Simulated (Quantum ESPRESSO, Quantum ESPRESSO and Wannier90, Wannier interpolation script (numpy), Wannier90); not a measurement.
# Os: intrinsic spin Hall effect

How well does Os turn a charge current into a spin current?

Program: Quantum ESPRESSO and Wannier90. Level of theory: PBE, plane waves, spinors with spin–orbit coupling; Wannier interpolation. Results are calculated unless marked as measured.

### Step 1. Set-up

It takes space group P6_3/mmc (No. 194, hexagonal). Conventional cell: a = 2.734 Å, b = 2.734 Å, c = 4.320 Å, α = 90.00°, β = 90.00°, γ = 120.00°. Os has 12 Os at 2.68 to 2.73 Å nearest.

The cell is taken from the Crystallography Open Database. 

### Step 2. Self-consistent run

Without spin–orbit coupling the spin Hall conductivity of a non-magnetic crystal vanishes, so the run uses two-component states. It also sets the energy scale for the windows of the Wannier step.

Contents of scf.in:

```
&control
  calculation = 'scf', prefix = 'w', outdir = './tmp', pseudo_dir = './pseudo'
/
&system
  ibrav = 0, nat = 2, ntyp = 1
  ecutwfc = 63
  occupations = 'smearing', smearing = 'fd', degauss = 0.003675
  nbnd = 55
  noncolin = .true., lspinorb = .true.
/
&electrons
  conv_thr = 1e-09, mixing_beta = 0.4, mixing_mode = 'plain', electron_maxstep = 100
/
CELL_PARAMETERS angstrom
 2.73410000 0.00000000 0.00000000
 -1.36705000 2.36780006 0.00000000
 0.00000000 0.00000000 4.31970000
ATOMIC_SPECIES
 Os 1.0 Os.upf
ATOMIC_POSITIONS crystal
 Os 0.33333333 0.66666667 0.25000000
 Os 0.66666667 0.33333333 0.75000000
K_POINTS automatic
 9 9 5 0 0 0
```

Started as:

```console
> OMP_NUM_THREADS=1 mpirun -n 4 pw.x -nk 4 -in scf.in > scf.out
```

Log:

```text
[excerpt: banner, timings and solver notes left out]
Program PWSCF v.7.5 starts
     bravais-lattice index     =            0
     lattice parameter (alat)  =       5.1667  a.u.
     unit-cell volume          =     188.7164 (a.u.)^3
     number of atoms/cell      =            2
     number of atomic types    =            1
     number of electrons       =        32.00
     number of Kohn-Sham states=           55
     kinetic-energy cutoff     =      63.0000  Ry
     charge density cutoff     =     252.0000  Ry
     scf convergence threshold =      1.0E-09
     mixing beta               =       0.4000
     number of iterations used =            8  plain     mixing
     Exchange-correlation= PBE
                           (   1   4   3   4   0   0   0)
     Non magnetic calculation with spin-orbit
     celldm(1)=   5.166700  celldm(2)=   0.000000  celldm(3)=   0.000000
     celldm(4)=   0.000000  celldm(5)=   0.000000  celldm(6)=   0.000000
     crystal axes: (cart. coord. in units of alat)
               a(1) = (   1.000000   0.000000   0.000000 )
               a(2) = (  -0.500000   0.866025   0.000000 )
               a(3) = (   0.000000   0.000000   1.579935 )
     reciprocal axes: (cart. coord. in units 2 pi/alat)
               b(1) = (  1.000000  0.577350 -0.000000 )
               b(2) = (  0.000000  1.154701  0.000000 )
               b(3) = (  0.000000 -0.000000  0.632937 )
     PseudoPot. # 1 for Os read from file:
     ./pseudo/Os.upf
     Pseudo is Norm-conserving + core correction, Zval = 16.0
     Generated using ONCVPSP code by D. R. Hamann
     atomic species   valence    mass     pseudopotential
     Os               16.00     1.00000     Os( 1.00)
     24 Sym. Ops., with inversion, found (12 have fractional translation)
   Cartesian axes
     site n.     atom                  positions (alat units)
         1        Os     tau(   1) = (  -0.0000000   0.5773503   0.3949837  )
         2        Os     tau(   2) = (   0.5000000   0.2886751   1.1849512  )
     number of k points=    36  Fermi-Dirac smearing, width (Ry)=  0.0037
                       cart. coord. in units 2pi/alat
        k(    1) = (   0.0000000   0.0000000   0.0000000), wk =   0.0024691
        k(    2) = (   0.0000000   0.0000000   0.1265875), wk =   0.0049383
        k(    3) = (   0.0000000   0.0000000   0.2531750), wk =   0.0049383
        k(    4) = (   0.0000000   0.1283001   0.0000000), wk =   0.0148148
        k(    5) = (   0.0000000   0.1283001   0.1265875), wk =   0.0296296
        k(    6) = (   0.0000000   0.1283001   0.2531750), wk =   0.0296296
        k(    7) = (   0.0000000   0.2566001   0.0000000), wk =   0.0148148
[... cut ...]
   -16.6209 -16.6209 -16.5593 -16.5593 -16.3891 -16.3891 -16.3088 -16.3088
    19.7091  19.7091  20.7224  20.7224  20.9341  20.9341  21.5971  21.5971
    22.6134  22.6134  22.8938  22.8938  24.9924  24.9924  27.5743  27.5743
    28.0475  28.0475  28.3966  28.3966  31.5818  31.5818  31.6387  31.6387
    33.3194  33.3194  39.8038  39.8038  40.3987  40.3987  41.4930  41.4930
    42.0976  42.0976  42.3200  42.3200  42.5999  42.5999  50.6664
          k = 0.3333 0.5774 0.1266 (  1599 PWs)   bands (ev):
   -60.0683 -60.0683 -60.0683 -60.0683 -28.5605 -28.5605 -28.5580 -28.5580
   -16.7186 -16.7186 -16.5484 -16.5484 -16.3846 -16.3846 -16.2179 -16.2179
    20.0423  20.0423  20.5743  20.5743  20.7859  20.7859  21.6274  21.6274
    22.6687  22.6687  22.7995  22.7995  24.8371  24.8371  27.1510  27.1510
    27.8435  27.8435  28.0365  28.0365  32.1302  32.1302  32.1914  32.1914
    34.6358  34.6358  38.6208  38.6208  38.8834  38.8834  39.7857  39.7857
    43.1705  43.1705  44.1110  44.1110  44.5272  44.5272  50.4147
          k = 0.3333 0.5774 0.2532 (  1581 PWs)   bands (ev):
   -60.0682 -60.0682 -60.0682 -60.0682 -28.5625 -28.5625 -28.5583 -28.5583
   -16.8151 -16.8151 -16.5493 -16.5493 -16.3771 -16.3771 -16.1130 -16.1130
    20.3465  20.3465  20.5317  20.5317  20.8603  20.8603  21.5229  21.5229
    22.7280  22.7280  22.7776  22.7776  24.6291  24.6291  25.5528  25.5528
    27.9172  27.9172  28.0056  28.0056  33.7056  33.7056  33.9019  33.9019
    36.2965  36.2965  36.5617  36.5617  36.7499  36.7499  38.4280  38.4280
    45.4356  45.4356  45.6477  45.6477  45.9510  45.9510  48.4682
     the Fermi energy is    26.4724 ev
!    total energy              =    -405.50168886 Ry
     estimated scf accuracy    <          2.2E-10 Ry
     smearing contrib. (-TS)   =      -0.00075709 Ry
     internal energy E=F+TS    =    -405.50093176 Ry
     The total energy is F=E-TS. E is the sum of the following terms:
     one-electron contribution =     -43.06427991 Ry
     hartree contribution      =      45.22558989 Ry
     xc contribution           =     -82.90258116 Ry
     ewald contribution        =    -324.75966059 Ry
     convergence has been achieved in   8 iterations
     XML data file, charge density, pseudopotentials, collected wavefunctions
     Called by init_run:
     Called by electrons:
     Called by c_bands:
     Called by *egterg:
     Called by h_psi:
                                        0.00s GPU  (     308 calls)
     General routines
     Parallel routines
=------------------------------------------------------------------------------=
   JOB DONE.
=------------------------------------------------------------------------------=
=------------------------------------------------------------------------------=
   JOB DONE.
=------------------------------------------------------------------------------=
```

Run time: 22 s. Hardware: 4 MPI ranks of Intel Xeon Platinum 8559C (Emerald Rapids), shared host; 86 s of CPU time.

This step gave:

- Fermi energy: 26.47 eV

The run, held to time reversal, converged; its Fermi energy lies at 26.47 eV on this program's zero.

### Step 3. Reference path

A path that lies mostly off the mesh serves as the test of the interpolation.

Contents of bands.in:

```
&control
  calculation = 'bands', prefix = 'w', outdir = './tmp', pseudo_dir = './pseudo', verbosity = 'low'
/
&system
  ibrav = 0, nat = 2, ntyp = 1
  ecutwfc = 63
  occupations = 'smearing', smearing = 'fd', degauss = 0.003675
  nbnd = 55
  noncolin = .true., lspinorb = .true.
/
&electrons
  conv_thr = 1e-09, mixing_beta = 0.4, mixing_mode = 'plain', electron_maxstep = 100, diago_full_acc = .true.
/
CELL_PARAMETERS angstrom
 2.73410000 0.00000000 0.00000000
 -1.36705000 2.36780006 0.00000000
 0.00000000 0.00000000 4.31970000
ATOMIC_SPECIES
 Os 1.0 Os.upf
ATOMIC_POSITIONS crystal
 Os 0.33333333 0.66666667 0.25000000
 Os 0.66666667 0.33333333 0.75000000
K_POINTS crystal_b
6
 0.00000000 0.00000000 0.00000000 10
 0.50000000 0.00000000 0.00000000 10
 0.33333333 0.33333333 0.00000000 10
 0.00000000 0.00000000 0.00000000 10
 0.00000000 0.00000000 0.50000000 10
 0.50000000 0.00000000 0.50000000 10
```

Started as:

```console
> OMP_NUM_THREADS=1 mpirun -n 4 pw.x -nk 4 -in bands.in > bands.out
```

Log:

```text
[excerpt: banner, timings and solver notes left out]
[banner, memory and clock lines left out]
     bravais-lattice index     =            0
     lattice parameter (alat)  =       5.1667  a.u.
     unit-cell volume          =     188.7164 (a.u.)^3
     number of atoms/cell      =            2
     number of atomic types    =            1
     number of electrons       =        32.00
     number of Kohn-Sham states=           55
     kinetic-energy cutoff     =      63.0000  Ry
     charge density cutoff     =     252.0000  Ry
     Exchange-correlation= PBE
[...]
-60.0757 -60.0757 -60.0757 -60.0757 -28.5425 -28.5425 -28.5425 -28.5425
   -16.7312 -16.7312 -16.7312 -16.7312 -16.1019 -16.1019 -16.1019 -16.1019
    18.7850  18.7850  18.7850  18.7850  20.8907  20.8907  20.8907  20.8907
    24.9866  24.9866  24.9866  24.9866  26.0828  26.0828  26.0828  26.0828
    28.6561  28.6561  28.6561  28.6561  29.6541  29.6541  29.6541  29.6541
    35.4009  35.4009  35.4009  35.4009  42.0758  42.0758  42.0758  42.0758
    43.1337  43.1337  43.1337  43.1337  47.0885  47.0885  47.0885
     XML data file, pseudopotentials, collected wavefunctions
                                        0.00s GPU  (     391 calls)
                                        0.00s GPU  (     391 calls)
```

Run time: 18 s. Hardware: 4 MPI ranks; 71 s of CPU time.

### Step 4. Non-self-consistent run

This interface needs every point of a uniform mesh, without symmetry, and many empty states for the outer window.

Contents of nscf.in:

```
&control
  calculation = 'nscf', prefix = 'w', outdir = './tmp', pseudo_dir = './pseudo', verbosity = 'low'
/
&system
  ibrav = 0, nat = 2, ntyp = 1
  ecutwfc = 63
  occupations = 'smearing', smearing = 'fd', degauss = 0.003675
  nbnd = 90
  noncolin = .true., lspinorb = .true.
  nosym = .true., noinv = .true.
/
&electrons
  conv_thr = 1e-09, mixing_beta = 0.4, mixing_mode = 'plain', electron_maxstep = 100, diago_full_acc = .true.
/
CELL_PARAMETERS angstrom
 2.73410000 0.00000000 0.00000000
 -1.36705000 2.36780006 0.00000000
 0.00000000 0.00000000 4.31970000
ATOMIC_SPECIES
 Os 1.0 Os.upf
ATOMIC_POSITIONS crystal
 Os 0.33333333 0.66666667 0.25000000
 Os 0.66666667 0.33333333 0.75000000
K_POINTS crystal
108
 0.0000000000 0.0000000000 0.0000000000 0.00925926
 0.0000000000 0.0000000000 0.3333333333 0.00925926
 0.0000000000 0.0000000000 0.6666666667 0.00925926
 ... (the rest of the uniform mesh)
```

Started as:

```console
> OMP_NUM_THREADS=1 mpirun -n 4 pw.x -nk 4 -in nscf.in > nscf.out
```

Log:

```text
[excerpt: banner, timings and solver notes left out]
[banner, memory and clock lines left out]
     bravais-lattice index     =            0
     lattice parameter (alat)  =       5.1667  a.u.
     unit-cell volume          =     188.7164 (a.u.)^3
     number of atoms/cell      =            2
     number of atomic types    =            1
     number of electrons       =        32.00
     number of Kohn-Sham states=           90
     kinetic-energy cutoff     =      63.0000  Ry
     charge density cutoff     =     252.0000  Ry
[...]
Dense  grid:    12767 G-vectors     FFT dimensions: (  27,  27,  45)
     The potential is recalculated from file :
     ./tmp/w.save/charge-density
     Starting wfcs are   40 randomized atomic wfcs +   50 random wfcs
     Band Structure Calculation
     End of band structure calculation
     Number of k-points >= 100: set verbosity='high' to print the bands.
     the Fermi energy is    26.3813 ev
     (compare with:    26.4724 eV, computed in scf)
     XML data file, pseudopotentials, collected wavefunctions
                                        0.00s GPU  (     957 calls)
                                        0.00s GPU  (     957 calls)
```

Wall time 70 s (4 MPI ranks).

### Step 5. The interface to Wannier90

Overlaps between neighbouring points give spreads and the position operator; the spin matrices serve the spin current.

Contents of pw2wan.in:

```
&inputpp
  outdir = './tmp', prefix = 'w', seedname = 'w'
  write_mmn = .true., write_amn = .true., write_spn = .true., spn_formatted = .true.
/
```

Started as:

```console
> OMP_NUM_THREADS=1 mpirun -n 4 pw2wannier90.x -in pw2wan.in > pw2wannier90.out
```

Log:

```text
[excerpt: banner, timings and solver notes left out]
[banner, memory and clock lines left out]
     Reading nscf_save data
     ./tmp/w.save/
     IMPORTANT: XC functional enforced from input :
     Exchange-correlation= PBE
                           (   1   4   3   4   0   0   0)
     Any further DFT definition will be discarded
     Please, verify this is what you really want
     Reading collected, re-writing distributed wavefunctions
      Spin CASE ( non-collinear )
  Wannier mode is: standalone
  -----------------
  *** Reading nnkp
  -----------------
[...]
-0.000005    0.577353    0.394984  1  1  1    1.000000
[... cut ...]
  *** Compute  A projections
  Number of local k points =      108
  AMN calculated
  ---------------
  *** Compute  M
  ---------------
  Number of local k points =      108
  MMN calculated
  ------------------
  *** Compute  Spin
  ------------------
  Number of local k points =      108
  SPIN calculated
  *** Orbital terms are not computed
  *** SHC terms are not computed
  ----------------
  *** Write bands
  ----------------
  *** Plot info is not printed
  *** Parity info is not printed
  ------------
  *** Stop pp
  ------------
     Internal routines:
     Internal routines:
```

The job ended after 22 s (4 MPI ranks; 87 s of CPU time).

### Step 6. Wannier90

The subspace is chosen for smoothness across the zone with the frozen states kept; with no localisation steps the functions are the projections of the trial orbitals on that subspace.

Contents of w.win:

```
num_wann = 36
num_bands = 74
exclude_bands = 1-16
dis_win_max = 70.27
dis_froz_max = 29.47
dis_num_iter = 100
dis_conv_tol = 1e-7
dis_mix_ratio = 0.8
num_iter = 0
conv_tol = 1e-6
conv_window = 4
num_print_cycles = 50
guiding_centres = true
spinors = true
spn_formatted = true
write_u_matrices = true
begin projections
f=0.333333,0.666667,0.250000:s;p;d
f=0.666667,0.333333,0.750000:s;p;d
end projections
begin unit_cell_cart
ang
 2.73410000 0.00000000 0.00000000
 -1.36705000 2.36780006 0.00000000
 0.00000000 0.00000000 4.31970000
end unit_cell_cart
begin atoms_frac
Os 0.33333333 0.66666667 0.25000000
Os 0.66666667 0.33333333 0.75000000
end atoms_frac
mp_grid = 6 6 3
begin kpoints
 0.0000000000 0.0000000000 0.0000000000
 0.0000000000 0.0000000000 0.3333333333
 0.0000000000 0.0000000000 0.6666666667
 ... (the rest of the uniform mesh)
end kpoints
```

Started as:

```console
> OMP_NUM_THREADS=1 mpirun -n 4 wannier90.x w > wannier90.out
```

Log:

```text
[excerpt: banners, tables of k-points and intermediate centres left out]
                                    SYSTEM
                                    ------
                              Lattice Vectors (Ang)
                    a_1     2.734100   0.000000   0.000000
                    a_2    -1.367050   2.367800   0.000000
                    a_3     0.000000   0.000000   4.319700
                   Unit Cell Volume:      27.96488  (Ang^3)
                        Reciprocal-Space Vectors (Ang^-1)
                    b_1     2.298082   1.326798  -0.000000
                    b_2     0.000000   2.653596   0.000000
                    b_3     0.000000  -0.000000   1.454542
 *----------------------------------------------------------------------------*
 |   Site       Fractional Coordinate          Cartesian Coordinate (Ang)     |
 +----------------------------------------------------------------------------+
 | os   1   0.33333   0.66667   0.25000   |   -0.00000   1.57853   1.07993    |
 | os   2   0.66667   0.33333   0.75000   |    1.36705   0.78927   3.23977    |
 *----------------------------------------------------------------------------*
                                ------------
                                K-POINT GRID
[... cut ...]
  WF centre and spread   18  (  0.000006,  1.576146,  1.079925 )     0.91306198
  WF centre and spread   19  (  1.367043,  0.789271,  3.239775 )     1.99331277
  WF centre and spread   20  (  1.367043,  0.789271,  3.239775 )     1.99331277
  WF centre and spread   21  (  1.367057,  0.789263,  3.239775 )     2.17103259
  WF centre and spread   22  (  1.367057,  0.789263,  3.239775 )     2.17103259
  WF centre and spread   23  (  1.367063,  0.755520,  3.239775 )     2.17195897
  WF centre and spread   24  (  1.367063,  0.755520,  3.239775 )     2.17195897
  WF centre and spread   25  (  1.367056,  0.825292,  3.239775 )     2.17222615
  WF centre and spread   26  (  1.367056,  0.825292,  3.239775 )     2.17222615
  WF centre and spread   27  (  1.367050,  0.789267,  3.239775 )     0.89330038
  WF centre and spread   28  (  1.367050,  0.789267,  3.239775 )     0.89330038
  WF centre and spread   29  (  1.367044,  0.765293,  3.239775 )     0.91344004
  WF centre and spread   30  (  1.367044,  0.765293,  3.239775 )     0.91344004
  WF centre and spread   31  (  1.367051,  0.813578,  3.239775 )     0.91344266
  WF centre and spread   32  (  1.367051,  0.813578,  3.239775 )     0.91344266
  WF centre and spread   33  (  1.367047,  0.786880,  3.239775 )     0.91306244
  WF centre and spread   34  (  1.367047,  0.786880,  3.239775 )     0.91306244
  WF centre and spread   35  (  1.367044,  0.791654,  3.239775 )     0.91306198
  WF centre and spread   36  (  1.367044,  0.791654,  3.239775 )     0.91306198
  Sum of centres and spreads ( 24.606900, 42.620401, 77.754600 )    52.21935204
         Spreads (Ang^2)       Omega I      =    30.467484091
        ================       Omega D      =     0.039312705
                               Omega OD     =    21.712555214
    Final Spread (Ang^2)       Omega Total  =    52.219352010
 Writing checkpoint file w.chk... done
 *---------------------------------------------------------------------------*
 |                               PLOTTING                                    |
 *---------------------------------------------------------------------------*
 *===========================================================================*
 *===========================================================================*
 All done: wannier90 exiting
```

Wannier90's subspace iteration was stopped at its cap, which is common practice; the check of the interpolation is the first test of the model.

This step gave:

* gauge-invariant spread: 30.47 Å²
* diagonal spread: 0.03931 Å²
* off-diagonal spread: 21.71 Å²
* total spread: 52.22 Å²

(Part 1 of 2 ends here.)

[Logs and program files are shortened in this print: banners, set-up blocks, solver, clock and traceback lines can be left out without a mark of their own.]

[Logs are printed without paths, hosts, clocks, repeated set-up lines and the standing remarks that a program may print on its own settings, such as how far it seeks lower states.]

[Hosts, paths, dates, database ids (printed as entryN), source tags and the programs' standing remarks are cut or masked in the printed files.]

[Where a cell is said to come from a database of computed structures, the database is the Materials Project.]

[Lattice constants of own cells that a recipe calls measured were typed without a cited source.]
